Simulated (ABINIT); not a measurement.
# BeSe (F-43m): G0W0 in ABINIT against the plane-wave cutoff

Aim: move the plane-wave cutoff of a G0W0 run on BeSe (F-43m) over a wide range.

Main program and level: ABINIT 10.8.3; PBE and many-body steps on it, plane waves.

The database entry behind the starting cell differs from later determinations by our own check (about 1.3 % short), so it need not match the best structure at ambient conditions.

## Step 1: Set-up

Symmetry: F-43m, No. 216, cubic system. Conventional cell: a = 5.070 Å, b = 5.070 Å, c = 5.070 Å, α = 90.00°, β = 90.00°, γ = 90.00°. Be has 4 Se at 2.20 Å nearest. Se has 4 Be at 2.20 Å nearest. Farther neighbours and most contacts between anions are not listed.

The cell and positions come from the Crystallography Open Database and are kept as given unless a step says otherwise.

## Step 2: Empty states on the mesh, 4×4×4 mesh, 91 bands

This step: ABINIT 10.8.3; DFT, PBE, plane waves, norm-conserving pseudopotentials.

The sums over transitions need many empty states on a uniform mesh; this step solves for them.

run.abi

```
acell 3*1.0 Angstrom
rprim 
  -0.000000000000 2.535000000000 2.535000000000
  2.535000000000 0.000000000000 2.535000000000
  2.535000000000 2.535000000000 -0.000000000000
ntypat 2
znucl 4 34
natom 2
typat 1 2
xred 
  0.000000000000 0.000000000000 0.000000000000
  0.250000000000 0.250000000000 0.250000000000
pp_dirpath "pseudos"
pseudos "Be.upf, Se.upf"
ecut 39
ngkpt 4 4 4
nshiftk 1
shiftk 0 0 0
kptopt 1
chksymbreak 0
irdden 1
istwfk *1
nband 91
prtvol 0
optdriver 6
gwr_task "HDIAGO"
paral_kgb 0
occopt 1
indata_prefix "in"
outdata_prefix "out"
tmpdata_prefix "tmp"
```

Command:

```bash
$ OMP_NUM_THREADS=1 mpirun -n 4 abinit run.abi > log
```

Numbers of over 12 decimals in the logs are rounded to 6 here.

Log:

```text
.Version 10.8.3 of ABINIT. v10.8.2 released Aug 2026.

 Symmetries : space group F-4 3 m (#216); Bravais cF (face-center cubic)
[... echo of the input left out ...]
== DATASET  1 ==================================================================
-   mpi_nproc: 4, omp_nthreads: 1 (-1 if OMP is not activated)

--- !DatasetInfo
iteration_state: {dtset: 1, }
dimensions: {natom: 2, nkpt: 8, mband: 91, nsppol: 1, nspinor: 1, nspden: 1, mpw: 2637, }
cutoff_energies: {ecut:  39.0, pawecutdg:  -1.0, }
[...]
Indirect band gap semiconductor
 Fundamental gap:     2.536 (eV)
   VBM:     4.095 (eV) at k: [ 0.0000E+00,  0.0000E+00,  0.0000E+00]
   CBM:     6.631 (eV) at k: [ 5.0000E-01,  5.0000E-01,  0.0000E+00]
 Direct gap:         4.698 (eV) at k: [ 0.0000E+00,  0.0000E+00,  0.0000E+00]

== END DATASET(S) ==============================================================
================================================================================

 -outvars: echo values of variables after computation  --------
           etotal      0.0000000000E+00
            nband          91
             nkpt           8
          spgroup         216
 [... the other variables as echoed above ...]

 Calculation completed.
```

Run time: 44 s. Hardware: 4 MPI ranks of Arm Neoverse N1, shared host; peak memory 1.6 GiB.

This step gave:

```
gap                                                           : 2.536 eV
k of the valence top                                          : 0, 0, 0
k of the conduction bottom                                    : 0.5, 0.5, 0
least direct gap                                              : 4.698 eV
k points computed                                             : 8
lowest point of the top converged band, above the valence top : 89.3830 eV
```

On this mesh the gap is 2.536 eV.

The density comes from a self-consistent run that is not shown.

## Step 3: Empty states on the mesh, 4×4×4 mesh, 32 bands

Edit run.abi of step 2 so:

```diff
@@ -14,3 +14,3 @@
 pseudos "Be.upf, Se.upf"
-ecut 39
+ecut 23
 ngkpt 4 4 4
@@ -20,10 +20,10 @@
 chksymbreak 0
+iscf -2
 irdden 1
 istwfk *1
-nband 91
+nband 32
+nbdbuf 4
+tolwfr 1e-09
+nstep 60
 prtvol 0
-optdriver 6
-gwr_task "HDIAGO"
-paral_kgb 0
-occopt 1
 indata_prefix "in"
```

Log:

```text
.Version 10.8.3 of ABINIT. v10.8.2 released Aug 2026.

 Symmetries : space group F-4 3 m (#216); Bravais cF (face-center cubic)
[... echo of the input left out ...]
== DATASET  1 ==================================================================
-   mpi_nproc: 4, omp_nthreads: 1 (-1 if OMP is not activated)

--- !DatasetInfo
iteration_state: {dtset: 1, }
dimensions: {natom: 2, nkpt: 8, mband: 32, nsppol: 1, nspinor: 1, nspden: 1, mpw: 1174, }
cutoff_energies: {ecut:  23.0, pawecutdg:  -1.0, }
[...]
0.64390    0.70029    0.70029    0.70029    0.86249    1.21829    1.21829    1.21829
   1.42184    1.42184    1.42184    1.44662    1.44662    1.44662    1.47801    1.47801
 prteigrs : prtvol=0 or 1, do not print more k-points.

== END DATASET(S) ==============================================================
================================================================================

 -outvars: echo values of variables after computation  --------
            nband          32
             nkpt           8
          spgroup         216
 [... the other variables as echoed above ...]

 Calculation completed.
```

Run time: 4.3 s. Hardware: 4 MPI ranks; peak memory 0.23 GiB.

This step gave:

- gap: 2.689 eV
- k of the valence top: 0, 0, 0
- k of the conduction bottom: 0.5, 0.5, 0
- least direct gap: 4.678 eV
- k points computed: 8
- lowest point of the top converged band, above the valence top: 29.33 eV

On this mesh the gap is 2.689 eV.

## Step 4: Empty states on the mesh, 4×4×4 mesh, 32 bands

Edit run.abi of step 3 so:

```diff
@@ -14,3 +14,3 @@
 pseudos "Be.upf, Se.upf"
-ecut 23
+ecut 31
 ngkpt 4 4 4
```

Log:

```text
.Version 10.8.3 of ABINIT. v10.8.2 released Aug 2026.

 Symmetries : space group F-4 3 m (#216); Bravais cF (face-center cubic)
[... echo of the input left out ...]
== DATASET  1 ==================================================================
-   mpi_nproc: 4, omp_nthreads: 1 (-1 if OMP is not activated)

--- !DatasetInfo
iteration_state: {dtset: 1, }
dimensions: {natom: 2, nkpt: 8, mband: 32, nsppol: 1, nspinor: 1, nspden: 1, mpw: 1837, }
cutoff_energies: {ecut:  31.0, pawecutdg:  -1.0, }
[...]
0.61996    0.69357    0.69357    0.69357    0.85719    1.21154    1.21154    1.21154
   1.37801    1.37801    1.37801    1.44241    1.44241    1.44241    1.44267    1.44267
 prteigrs : prtvol=0 or 1, do not print more k-points.

== END DATASET(S) ==============================================================
================================================================================

 -outvars: echo values of variables after computation  --------
            nband          32
             nkpt           8
          spgroup         216
 [... the other variables as echoed above ...]

 Calculation completed.
```

Wall time 5.4 s (4 MPI ranks); peak memory 0.24 GiB.

This step gave:

* gap: 2.549 eV
* k of the valence top: 0, 0, 0
* k of the conduction bottom: 0.5, 0.5, 0
* least direct gap: 4.708 eV
* k points computed: 8
* lowest point of the top converged band, above the valence top: 28.80 eV

On this mesh the gap is 2.549 eV.

## Step 5: Empty states on the mesh, 4×4×4 mesh, 32 bands

Edit run.abi of step 4 so:

```diff
@@ -14,3 +14,3 @@
 pseudos "Be.upf, Se.upf"
-ecut 31
+ecut 49
 ngkpt 4 4 4
```

Log:

```text
.Version 10.8.3 of ABINIT. v10.8.2 released Aug 2026.

 Symmetries : space group F-4 3 m (#216); Bravais cF (face-center cubic)
[... echo of the input left out ...]
== DATASET  1 ==================================================================
-   mpi_nproc: 4, omp_nthreads: 1 (-1 if OMP is not activated)

--- !DatasetInfo
iteration_state: {dtset: 1, }
dimensions: {natom: 2, nkpt: 8, mband: 32, nsppol: 1, nspinor: 1, nspden: 1, mpw: 3647, }
cutoff_energies: {ecut:  49.0, pawecutdg:  -1.0, }
[...]
0.61792    0.69316    0.69316    0.69316    0.85650    1.21084    1.21084    1.21084
   1.37490    1.37490    1.37490    1.43912    1.43912    1.44220    1.44220    1.44220
 prteigrs : prtvol=0 or 1, do not print more k-points.

== END DATASET(S) ==============================================================
================================================================================

 -outvars: echo values of variables after computation  --------
            nband          32
             nkpt           8
          spgroup         216
 [... the other variables as echoed above ...]

 Calculation completed.
```

Elapsed: 9.8 s, on 4 MPI ranks; peak memory 0.27 GiB; 39 s of CPU time.

Numbers from this step:

```
gap                                                           : 2.536 eV
k of the valence top                                          : 0, 0, 0
k of the conduction bottom                                    : 0.5, 0.5, 0
least direct gap                                              : 4.697 eV
k points computed                                             : 8
lowest point of the top converged band, above the valence top : 28.72 eV
```

On this mesh the gap is 2.536 eV.

## Step 6: Screening, 4×4×4 mesh, 28 bands, screening to 106.1 eV

The RPA dielectric matrix is built and inverted for each q.

This step: RPA screening on PBE, plane waves, norm-conserving pseudopotentials.

Edit run.abi of step 5 so:

```diff
@@ -14,3 +14,3 @@
 pseudos "Be.upf, Se.upf"
-ecut 49
+ecut 23
 ngkpt 4 4 4
@@ -20,10 +20,11 @@
 chksymbreak 0
-iscf -2
-irdden 1
 istwfk *1
-nband 32
-nbdbuf 4
-tolwfr 1e-09
-nstep 60
-prtvol 0
+occopt 1
+irdwfk 1
+optdriver 3
+nband 28
+ecuteps 3.9
+inclvkb 2
+awtr 1
+symchi 1
 indata_prefix "in"
```

Log:

```text
.Version 10.8.3 of ABINIT. v10.8.2 released Aug 2026.

 Symmetries : space group F-4 3 m (#216); Bravais cF (face-center cubic)
[... echo of the input left out ...]
== DATASET  1 ==================================================================
-   mpi_nproc: 4, omp_nthreads: 1 (-1 if OMP is not activated)

--- !DatasetInfo
iteration_state: {dtset: 1, }
dimensions: {natom: 2, nkpt: 8, mband: 28, nsppol: 1, nspinor: 1, nspden: 1, mpw: 1174, }
cutoff_energies: {ecut:  23.0, pawecutdg:  -1.0, }
electrons: {nelect:   2.00000000E+01, charge:   0.00000000E+00, occopt:   1.00000000E+00, tsmear:   1.00000000E-02, }

 SCREENING: Calculation of the susceptibility and dielectric matrices

 Based on a program developped by R.W. Godby, V. Olevano, G. Onida, and L. Reining.
 Incorporated in ABINIT by V. Olevano, G.-M. Rignanese, and M. Torrent.
.Using double precision arithmetic ; gwpc =  8

[... cell and pseudopotentials left out ...]
--------------------------------------------------------------------------------

 ==== K-mesh for the wavefunctions ====
 Number of points in the irreducible wedge :     8
[... list of points left out ...]
 Together with 24 symmetry operations and time-reversal symmetry
 yields    64 points in the full Brillouin Zone.

 ==== Q-mesh for the screening function ====
 Number of points in the irreducible wedge :     8
[... list of points left out ...]
 Together with 24 symmetry operations and time-reversal symmetry
 yields    64 points in the full Brillouin Zone.

 setmesh: FFT mesh size selected  =    24x   24x   24
          total number of points  =        13824

 vcoul_init : cutoff-mode = AUXILIARY_FUNCTION
 q-points for optical limit:   1
     1)      0.000010    0.000020    0.000030

- screening: taking advantage of time-reversal symmetry
- Maximum band index for partially occupied states nbvw = 10
- Remaining bands to be divided among processors   nbcw = 18
- Number of bands treated by each node ~4

 Number of electrons calculated from density =   20.0000; Expected =   20.0000
 average of density, n =  0.090964
 r_s =    1.3794
 omega_plasma =   29.0931 [eV]

 calculating chi0 at frequencies [eV] :
  1    0.000000E+00    0.000000E+00
  2    0.000000E+00    2.909312E+01

--------------------------------------------------------------------------------
  q-point number  1        q = ( 0.000000, 0.000000, 0.000000) [r.l.u.]
--------------------------------------------------------------------------------
[... chi0 elements left out ...]
 For q-point:  0.000010 0.000020 0.000030
  dielectric constant =   6.4565
  dielectric constant without local fields =   7.3553

  Average fulfillment of the sum rule on Im[epsilon] for q-point    1 :     28.27  [%]
[... wings left out ...]
  q-point number  2        q = ( 0.250000, 0.000000, 0.000000) [r.l.u.]
--------------------------------------------------------------------------------
[... chi0 elements left out ...]
  Average fulfillment of the sum rule on Im[epsilon] for q-point    2 :     44.73  [%]

 [... 6 further q-points ...]
```

Wall time 6.1 s (4 MPI ranks); peak memory 0.36 GiB.

Numbers from this step:

```
ε∞ with local fields, on this mesh, along the program's q direction : 6.457
the same without local fields                                       : 7.355
plasma frequency                                                    : 29.09 eV
plane waves in the screening matrix                                 : 65
```

Local fields lower ε∞ by 12 %. On a Γ-centred mesh this coarse the value itself is usually too large, while a short band sum pulls it down.

## Step 7: 23 Ha

This step: G0W0 on PBE, plane waves, norm-conserving pseudopotentials.

Edit run.abi of step 6 so:

```diff
@@ -23,8 +23,17 @@
 irdwfk 1
-optdriver 3
+optdriver 4
 nband 28
+gwcalctyp 0
+ecutsigx 23
+symsigma 1
+nkptgw 2
+kptgw 
+  0.0000000000 0.0000000000 0.0000000000
+  0.5000000000 0.5000000000 0.0000000000
+bdgw 
+  8 14
+  9 12
 ecuteps 3.9
-inclvkb 2
-awtr 1
-symchi 1
+irdscr 1
+ppmodel 1
 indata_prefix "in"
```

Log:

```text
.Version 10.8.3 of ABINIT. v10.8.2 released Aug 2026.

 Symmetries : space group F-4 3 m (#216); Bravais cF (face-center cubic)
[... echo of the input left out ...]
== DATASET  1 ==================================================================
-   mpi_nproc: 4, omp_nthreads: 1 (-1 if OMP is not activated)

--- !DatasetInfo
iteration_state: {dtset: 1, }
dimensions: {natom: 2, nkpt: 8, mband: 28, nsppol: 1, nspinor: 1, nspden: 1, mpw: 1174, }
cutoff_energies: {ecut:  23.0, pawecutdg:  -1.0, }
electrons: {nelect:   2.00000000E+01, charge:   0.00000000E+00, occopt:   1.00000000E+00, tsmear:   1.00000000E-02, }

 SIGMA: Calculation of the GW corrections

 Based on a program developped by R.W. Godby, V. Olevano, G. Onida, and L. Reining.
 Incorporated in ABINIT by V. Olevano, G.-M. Rignanese, and M. Torrent.
.Using double precision arithmetic ; gwpc =  8

[... cell and pseudopotentials left out ...]
--------------------------------------------------------------------------------

 ==== K-mesh for the wavefunctions ====
 Number of points in the irreducible wedge :     8
[... list of points left out ...]
 Together with 24 symmetry operations and time-reversal symmetry
 yields    64 points in the full Brillouin Zone.

 ==== Q-mesh for screening function ====
 Number of points in the irreducible wedge :     8
[... list of points left out ...]
 Together with 24 symmetry operations and time-reversal symmetry
 yields    64 points in the full Brillouin Zone.

 vcoul_init : cutoff-mode = AUXILIARY_FUNCTION
 q-points for optical limit:   1
     1)      0.000010    0.000020    0.000030
 setmesh: FFT mesh size selected  =    30x   30x   30
          total number of points  =        27000

 Number of electrons calculated from density =   20.0000; Expected =   20.0000
 average of density, n =  0.090964
 r_s =    1.3794
 omega_plasma =   29.0931 [eV]

 === KS Band Gaps ===
  >>>> For spin  1
   Minimum direct gap =   4.6784 [eV], located at k-point      :   0.0000  0.0000  0.0000
   Fundamental gap    =   2.6890 [eV], Top of valence bands at :   0.0000  0.0000  0.0000
                                       Bottom of conduction at :   0.5000  0.5000  0.0000
 SIGMA fundamental parameters:
 PLASMON POLE MODEL  1
 number of plane-waves for SigmaX                 1139
 number of plane-waves for SigmaC and W             65
 number of plane-waves for wavefunctions          1139
 number of bands                                    28
 number of independent spin polarizations            1
 number of spinorial components                      1
 number of k-points in IBZ                           8
 number of q-points in IBZ                           8
 number of symmetry operations                      24
 number of k-points in BZ                           64
 number of q-points in BZ                           64
 number of frequencies for dSigma/dE                 9
 frequency step for dSigma/dE [eV]                0.25
 number of omega for Sigma on real axis              0
 max omega for Sigma on real axis  [eV]           0.00
 zcut for avoiding poles [eV]                     0.10

 EPSILON^-1 parameters (SCR file):
 dimension of the eps^-1 matrix on file             65
 dimension of the eps^-1 matrix used                65
 number of plane-waves for wavefunctions          1139
 number of bands                                    28
 number of q-points in IBZ                           8
 number of frequencies                               2
 number of real frequencies                          1
 number of imag frequencies                          1

 matrix elements of self-energy operator (all in [eV])

 Perturbative Calculation

--- !SelfEnergy_ee
iteration_state: {dtset: 1, }
kpoint     : [   0.000,    0.000,    0.000, ]
spin       : 1
KS_gap     :    4.678
QP_gap     :    6.477
Delta_QP_KS:    1.799
data: !SigmaeeData |
     Band     E0 <VxcDFT>   SigX SigC(E0)      Z dSigC/dE  Sig(E)    E-E0       E
        8   4.072 -14.517 -18.359   2.509   0.819  -0.221 -15.609  -1.092   2.981
        9   4.072 -14.517 -18.359   2.509   0.819  -0.221 -15.609  -1.092   2.981
       10   4.072 -14.517 -18.359   2.509   0.819  -0.221 -15.609  -1.092   2.981
       11   8.751 -12.318  -7.777  -3.685   0.826  -0.211 -11.611   0.707   9.458
       12   9.356 -10.798  -5.607  -3.682   0.821  -0.218  -9.558   1.240  10.596
       13   9.356 -10.798  -5.607  -3.682   0.821  -0.218  -9.558   1.240  10.596
       14   9.356 -10.798  -5.607  -3.682   0.821  -0.218  -9.558   1.240  10.596

--- !SelfEnergy_ee
iteration_state: {dtset: 1, }
kpoint     : [   0.500,    0.500,    0.000, ]
spin       : 1
KS_gap     :    5.472
QP_gap     :    7.294
Delta_QP_KS:    1.822
data: !SigmaeeData |
     Band     E0 <VxcDFT>   SigX SigC(E0)      Z dSigC/dE  Sig(E)    E-E0       E
        9   1.289 -12.932 -17.270   2.918   0.803  -0.245 -14.072  -1.141   0.149
       10   1.289 -12.932 -17.270   2.918   0.803  -0.245 -14.072  -1.141   0.149
       11   6.761  -9.375  -5.190  -3.368   0.834  -0.200  -8.694   0.681   7.442
       12   8.745 -10.030  -5.345  -3.493   0.830  -0.205  -9.041   0.989   9.733

== END DATASET(S) ==============================================================
================================================================================

 -outvars: echo values of variables after computation  --------
           etotal      0.0000000000E+00
            nband          28
             nkpt           8
          spgroup         216
 [... the other variables as echoed above ...]

 Calculation completed.
```

Wall time 3.2 s (4 MPI ranks); peak memory 0.33 GiB; 13 s of CPU time.

This step gave:

| Quantity | Value |
| --- | --- |
| G0W0 gap on the points computed | 4.461 eV |
| starting gap on the mesh | 2.689 eV |
| k of the valence top | 0, 0, 0 |
| k of the conduction bottom | 0.5, 0.5, 0 |
| Z at the valence top | 0.819 |
| Z at the conduction bottom | 0.834 |
| least direct G0W0 gap on the computed points | 6.477 eV |

(Continued in part 2 of 2.)

[Paths, hosts, dates, memory and timing lines, banners, echoed tables and standing remarks are left out of the program output.]

[Logs are printed without paths, hosts, clocks, repeated set-up lines and the standing remarks that a program may print on its own settings, such as how far it seeks lower states.]

[Runs of the session that timed out or met a known fault of the program may be left out.]

[Hosts, paths, dates, database ids (printed as entryN), source tags and the programs' standing remarks are cut or masked in the printed files.]

[G0W0 gaps are taken among the corrected bands and points alone; a level outside them can change the order at an edge.]

[Where the unnamed code stands beside ABINIT at settings called matched, ABINIT's density can come from a denser mesh and the files from another edition; pairs whose starting gaps differed by over 0.03 eV were left out, so agreement reads better than it is.]
